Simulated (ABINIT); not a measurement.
Two runs on AlP (F-43m).

The database entry behind the starting cell differs from later determinations by our own check (0.1 to 0.3 % short, probably kX units), so it need not match the best structure at ambient conditions.

It takes space group F-43m (No. 216, cubic). Conventional cell: a = 5.451 Å, b = 5.451 Å, c = 5.451 Å, α = 90.00°, β = 90.00°, γ = 90.00°. Nearest to Al lie 4 P at 2.36 Å. P has 4 Al at 2.36 Å nearest. Farther neighbours are not listed.

```
Al P
1.0
     0.00000    2.72550    2.72550
     2.72550    0.00000    2.72550
     2.72550    2.72550    0.00000
Al P
1 1
Direct
  0.00000 0.00000 0.00000
  0.25000 0.25000 0.25000
```

The cell and positions come from the Crystallography Open Database and are kept as given unless a step says otherwise.

The first (ABINIT, G0W0 on PBE, norm-conserving files, 4×4×4 mesh, 110 bands, screening to 130.6 eV, Godby-Needs plasmon pole) moved the gap on the mesh from 1.56 eV to 2.31 eV.

Question: What gap does the second give (ABINIT, evGW on PBE, norm-conserving files, 4×4×4 mesh, 110 bands, screening to 130.6 eV, Godby-Needs plasmon pole, carried to self-consistency)?

2.61 eV, that is +0.30 eV from the first. Updating W too weakens the screening and widens the gap further.

The 4×4×4 mesh is coarse for this cell, which bears on the long-range parts of exchange and screening.

In the updated screening the q = 0 part is built from Kohn-Sham bands under a rigid shift, the other q from the quasiparticle levels.

Wall times in the study that this comes from, which may hold more runs than are used here (ABINIT, PBE, AlP, 2 atoms, cutoff 18 Ha), all on 4 MPI ranks of Arm Neoverse V2, shared host:

| run | k-mesh | bands | screening cutoff | frequencies | runs | wall time |
| --- | --- | --- | --- | --- | --- | --- |
| SCF | 6×6×6 | – | – | – | 1 | 2.7 s |
| states at fixed density | 4×4×4 | 118 | – | – | 1 | 3.7 s |
| screening | 4×4×4 | 110 | 4.8 Ha | plasmon pole | 1 | 6 s |
| G0W0 self-energy | 4×4×4 | 110 | 4.8 Ha | plasmon pole | 1 | 4.3 s |
| screening, one cycle | 4×4×4 | 110 | 4.8 Ha | plasmon pole | 6 | 2.2 to 5.7 s each |
| evGW self-energy, one cycle | 4×4×4 | 110 | 4.8 Ha | plasmon pole | 3 | 31 s each |

Each time is that of one step. Some steps read the files of earlier runs, which need not all be listed here.

[Paths, hosts, dates, memory and timing lines, banners, echoed tables and standing remarks are left out of the program output.]

[Logs are printed without paths, hosts, clocks, repeated set-up lines and the standing remarks that a program may print on its own settings, such as how far it seeks lower states.]

[Runs of the session that timed out or met a known fault of the program may be left out.]

[Hosts, paths, dates, database ids (printed as entryN), source tags and the programs' standing remarks are cut or masked in the printed files.]

[G0W0 gaps are taken among the corrected bands and points alone; a level outside them can change the order at an edge.]

[Where the unnamed code stands beside ABINIT at settings called matched, ABINIT's density can come from a denser mesh and the files from another edition; pairs whose starting gaps differed by over 0.03 eV were left out, so agreement reads better than it is.]
